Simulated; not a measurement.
# The substitutional impurity Cl_C in CaC2 (C2/c) at charge 0, part 2 of 2

Wanted: the geometry of Cl_C at charge 0 in CaC2 (C2/c), and the states that it brings. We take a cell of 48 host atoms with 1 C taken out and 1 Cl put in.

Plane-wave PAW DFT, PBEsol; relaxation and single points of a defect supercell.

So far: Starting point; Geometry, PBEsol.

## 3. Levels and charges at this geometry

Level of this step: plane-wave PAW DFT, PBEsol; single point of a neutral defect supercell on the structure relaxed with PBEsol.

This run also reports how far each state near the gap is spread, and the spin density at the nuclei.

The input, q0_M1.point/input.yaml:

```yaml
crystal:
  checkpoint: "../q0_M1.relax.run"
  host: checkpoint
basis:
  ecutwfc: 420
  xc_grid: 2
hamiltonian:
  xc: pbesol
kpoints:
  mp_grid: { grid: [1, 1, 1] }
magnetization:
  spin_polarized: true
  initial_magnetization: 1
  spin_locking: { lock_magnetization: hard }
scf:
  occupations: { method: fermi_dirac, width: 0.01 }
  max_iter: 100
output:
  forces: true
  eigenvalues: true
  charged_corrections:
    epsilon: [[3.83, 0.0, 0.14], [0.0, 4.3, 0.0], [0.14, 0.0, 4.2]]
    static_epsilon: [[9.28, 0.0, -0.37], [0.0, 8.72, 0.0], [-0.37, 0.0, 9.73]]
    defect_position: [0.4598, 0.670153, 0.569836]
  eigenstates: { localisation: true }
  populations: true
  efg: {}
checkpoint:
  read: "../q0_M1.relax.run"
  write: "../q0_M1.point.run"
  compress: false
  write_wavefunctions: false
  write_every: 100000
```

On the command line:

```console
$ dft run input.yaml --threads 2 --pin off --max-ram 3768MiB --backend cpu --events-out ev --progress --plain --runs-dir out
```

Numbers of over 12 decimals in the logs are rounded to 6 here.

Log:

```text
[...]
crystal.checkpoint: the structure is that of <dir>, a `relax` run, at its step 13: its result, under pbesol at a charge of 0 e; 48 atoms read, 0 with a starting moment; crystal.structure_sha256 for this input is
[...]
Crystal: 48 atoms, lattice volume = 746.129 Å³
Basis set: ecut = 420 eV, 14601 PW (Γ), exchange–correlation on 160×128×160 points (8 copies of the dense FFT grid, shifted against one another)
Bands: 194, of which v1, the nominal top of the filled ones, is band 146 counted from 1 (145 counted from 0)
Symmetry: 1 space group operations
[...]
k-points: 1
[...]
Stability of the state it starts from, as read at its close in the collinear treatment: not read negative (Ritz values of 1 − χ₀K, real part plus size of imaginary part, from 0.85 to 0.98, by its mixing steps under no symmetry); [...]
Starting moments: Σ|m| = 1 μB on 48 of 48 sites; this step starts from the density that it was given
[...]
iter 1 solved again at ethr=1.00e-12 eV; its pass at ethr=3.10e-3 eV (dr2=1.58e-9 eV) is discarded
[...]
SCF iter   2: F=-37403.781236 eV  HF=-37403.781236 eV  |F-HF|=4.73e-10  |Δ(HF+E_count)|=  3.35e-10  Δρ=3.28e-7 (↑1.85e-7 ↓3.28e-7)  dr2=7.38e-10  dr2_m=3.52e-10  M=1.000 μB ∫|m|=1.212 μB  ethr=1.00e-12  ⟨swp⟩=2.0  Hψ=527  notcnv=0
SCF 1 converged in 2 iterations: F = -37403.781236 eV  dr2 = 7.38e-10
[...]
SCF converged after 2 iterations
Magnetization: 1.0000 μB (146.0000 up, 145.0000 down)
Absolute magnetization: 1.2150 μB (∫|ρ↑−ρ↓|, with the PAW one-centre terms)
[...]
Per-site moments (μB) at R_I (Å): [(-0.000595357, 1.055224), (-0.000732971, 1.050090), (-0.000156631, 1.050887), [... 45 left out ...]
Free energy (F): -37403.781236 eV
[...]
Internal energy: -37403.781236 eV  (E = F + TS)
E sigma→0 (E₀):  -37403.781236 eV
Fermi energy:    6.305952 (↑ 6.171865, ↓ 6.308627) eV
[...]
--- Forces (eV/Å), atoms counted from 1 ---
  atom   1  Ca    -0.00308336    -0.00016626     0.00034408
  atom   2  Ca    -0.00178620    -0.00195438    -0.00085187
  [... 1 atom left out ...]
  atom   4  Ca     0.00471621     0.00431206     0.00059984
  [... 1 atom left out ...]
  atom   6  Ca    -0.00188119     0.00145388    -0.00082124
  [... 1 atom left out ...]
  atom   8  Ca     0.00306129    -0.00272274     0.00101691
  [... 1 atom left out ...]
  atom  10  Ca    -0.00045170     0.00179655     0.00060006
  atom  11  Ca    -0.00090979    -0.00140611    -0.00319508
  [... 8 atoms left out ...]
  atom  20  Cl     0.00158240     0.00109758     0.00264595
  [... 8 atoms left out ...]
  atom  29  C      0.00020825    -0.00403248    -0.00059832
  [... 14 atoms left out ...]
  atom  44  C     -0.00131747    -0.00159528     0.00009861
  [... 1 atom left out ...]
  atom  46  C     -0.00026837    -0.00253212    -0.00178561
  [... 1 atom left out ...]
  atom  48  C      0.00223669     0.00337749     0.00538634
  max |Σ_I F_I| component: 9.39e-6 eV/Å
--- PAW observables at the nuclei: V_zz in 10²¹ V/m², potentials from the cell's mean, atoms counted from 1 ---
  [... 6 lines on atoms farther from the defect left out ...]
  atom   4  Ca V_zz =    -2.282857   η = 0.3575   by run symmetry: allowed
            electrostatic potential = -2213.283939 V   contact ρ = 41138.002918 e/Å³   contact ρ_s (e/Å³): all electrons -0.009028, valence -0.011217
  [... 2 lines on atoms farther from the defect left out ...]
  atom   6  Ca V_zz =    +2.935639   η = 0.2818   by run symmetry: allowed
[...]
atom   8  Ca V_zz =    -2.326755   η = 0.1768   by run symmetry: allowed
[...]
atom  10  Ca V_zz =    +2.500167   η = 0.1613   by run symmetry: allowed
[...]
atom  11  Ca V_zz =    -2.723814   η = 0.5450   by run symmetry: allowed
[...]
atom  20  Cl V_zz =   +18.080262   η = 0.0816   by run symmetry: allowed
[...]
atom  29  C  V_zz =    -6.372456   η = 0.0748   by run symmetry: allowed
[...]
atom  44  C  V_zz =    +3.654805   η = 0.9603   by run symmetry: allowed
[...]
atom  46  C  V_zz =    -6.430430   η = 0.0293   by run symmetry: allowed
[...]
atom  48  C  V_zz =    -6.202922   η = 0.0943   by run symmetry: allowed
[...]
--- Band table (eV) ---
[...]
--- Löwdin populations: 48 sites ---
  site symbol       q [e]    m [muB]
     0     Ca      8.3705    -0.0002
     1     Ca      8.3689    -0.0002
  [... 1 atom left out ...]
     3     Ca      8.3653    -0.0007
  [... 1 atom left out ...]
     5     Ca      8.3681     0.0010
  [... 1 atom left out ...]
     7     Ca      8.3692    -0.0000
  [... 1 atom left out ...]
     9     Ca      8.3673     0.0081
    10     Ca      8.3674    -0.0012
  [... 8 atoms left out ...]
    19     Cl      6.9494     0.0730
  [... 8 atoms left out ...]
    28      C      4.7230    -0.0037
  [... 14 atoms left out ...]
    43      C      4.9549     0.8880
  [... 1 atom left out ...]
    45      C      4.6884    -0.0013
  [... 1 atom left out ...]
    47      C      4.7330    -0.0025
  spilling = 0.014053 (of n_electrons = 291.000000)
```

Run time: 17 s. Hardware: 2 threads of Intel Xeon Platinum 8488C (Sapphire Rapids), shared host; peak memory 1.2 GiB.

States next to the filling edge at the first k-point, on the run's own zero (eigenstates.tsv). The participation number counts the atoms that a state is spread over, of 48; bands count from 0.

```
spin  band  energy (eV)  occupation  participation  largest share on  share
down   139        4.508        1.00           12.8               C34   0.16
down   140        4.520        1.00           12.9               C19   0.14
down   141        4.585        1.00           17.2               C39   0.10
down   142        4.615        1.00           13.3               C18   0.13
down   143        4.722        1.00            7.4               C37   0.19
down   144        5.855        1.00            5.2               C44   0.42
down   145        6.763        0.00            3.2               C44   0.54
down   146        6.794        0.00           29.8               C44   0.07
down   147        7.221        0.00           27.2               C31   0.05
down   148        7.688        0.00           39.5              Ca16   0.04
down   149        7.978        0.00           34.1               C38   0.05
  up   140        4.513        1.00           17.7               C19   0.11
  up   141        4.582        1.00           18.4               C39   0.10
  up   142        4.601        1.00           15.3               C18   0.13
  up   143        4.722        1.00            7.3               C37   0.19
  up   144        5.465        1.00            2.8               C44   0.57
  up   145        5.578        1.00            4.3               C44   0.46
  up   146        6.766        0.00           31.7               C26   0.05
  up   147        7.222        0.00           27.2               C31   0.04
  up   148        7.664        0.00           39.7              Ca16   0.04
  up   149        7.966        0.00           33.6               C38   0.05
  up   150        8.168        0.00           30.8               C42   0.06
```

Under PBEsol at the zone centre alone, the highest filled state is spin down, spread over 5 of 48 atoms, and the lowest empty one, 0.91 eV above it, is spin down, spread over 3 of 48 atoms.

Löwdin populations of the atoms near the centre, and their excess over far atoms of the same element, which can also hold differences between inequivalent host sites (the log counts sites from 0):

```csv
atom,distance from the centre (Å),electrons,excess
Cl20,0.23,6.949,-
C44,1.53,4.955,0.256
Ca4,2.75,8.365,-0.006
Ca6,2.81,8.368,-0.004
Ca8,2.85,8.369,-0.002
Ca11,2.89,8.367,-0.004
Ca10,3.16,8.367,-0.004
C48,3.31,4.733,0.034
```

The largest moments in the atoms' spheres: C44 0.40, Cl20 0.04, Ca10 0.02, C41 0.01, Ca15 0.01, Ca6 0.00 μB.

Contact couplings A = (2/3) μ0 ge μB gN μN ρs / (2S h), for each element's most abundant magnetic isotope:

```csv
atom,isotope,distance from the centre (Å),contact spin density (e/Å³),A (MHz)
C44,13C,1.53,0.224,37.3
Ca10,43Ca,3.16,0.500,-22.3
C17,13C,3.85,0.0965,16.1
Cl20,35Cl,0.23,-0.0655,-4.3
C32,13C,3.56,0.0237,4.0
C33,13C,4.24,0.0219,3.6
C39,13C,4.75,0.0194,3.2
C46,13C,3.36,0.0179,3.0
Ca6,43Ca,2.81,0.0661,-3.0
C24,13C,4.06,0.0144,2.4
```

From the caveats of place-levels on the PBEsol run of this state at the zone centre alone, each cut to its opening words:

- charge 0 (1 μB): its only k-point is the zone centre, where a defect's energies can be off by tenths of an eV or more
- charge 0 (1 μB): flagged: stability check not made

## 4. Results

* charge: 0
* total moment: 1.00 μB, locked in the input
* energy gained in the first finished relaxation of this state as set up: 5.63 eV, from the randomly displaced start
* largest displacement from the ideal sites: 0.32 Å
* neighbours of Cl20: C 1.73, Ca 2.67, Ca 2.79, Ca 2.83, Ca 2.91, C 3.11 Å
* move of Cl20 off its site: 0.22 Å
* highest filled state at the first k-point: spin down, spread over 5 of 48 atoms
* lowest empty state at the first k-point: 0.91 eV above it, spin down, spread over 3 of 48 atoms
* largest contact hyperfine coupling: 37 MHz (13C, C44)

What this shows: At charge 0 the cell relaxes by 5.63 eV from its start (a figure that depends in part on that start) in its first finished relaxation; after the last one (PBEsol) atoms stand up to 0.32 Å from the ideal sites; at the first k-point the highest filled state is spread over 5 of 48 atoms and the lowest empty one lies 0.91 eV above it. place-levels (PBEsol) holds charge 0 at 1 μB, and puts (+1/0) at 3.95 eV (no change of the lowest state) and (0/−1) at 2.10 eV (with band filling) (no change of the lowest state) above the valence top, with a gap of 1.93 eV. The energy fell by 5.625 eV from the randomly displaced start; against the sites as typed, Ca8 ends farthest off, by 0.32 Å, once the mean shift is taken out. Limits: sampling at the zone centre alone can move energies of charged and open-shell states by tenths of an eV or more in cells of this size; the images are only 8.2 Å apart; PBEsol makes the gap too small and tends to spread out bound carriers.

[Logs are printed without paths, hosts, clocks, repeated set-up lines and the standing remarks that a program may print on its own settings, such as how far it seeks lower states.]

[Hosts, paths, dates, database ids (printed as entryN), source tags and the programs' standing remarks are cut or masked in the printed files.]

[A defect's name tells the site on which it was built; relaxed atoms can leave that site.]

[For some hosts the program warned that the k-mesh of the response run may be too coarse for force constants and the static dielectric constant; such warnings are not shown here.]
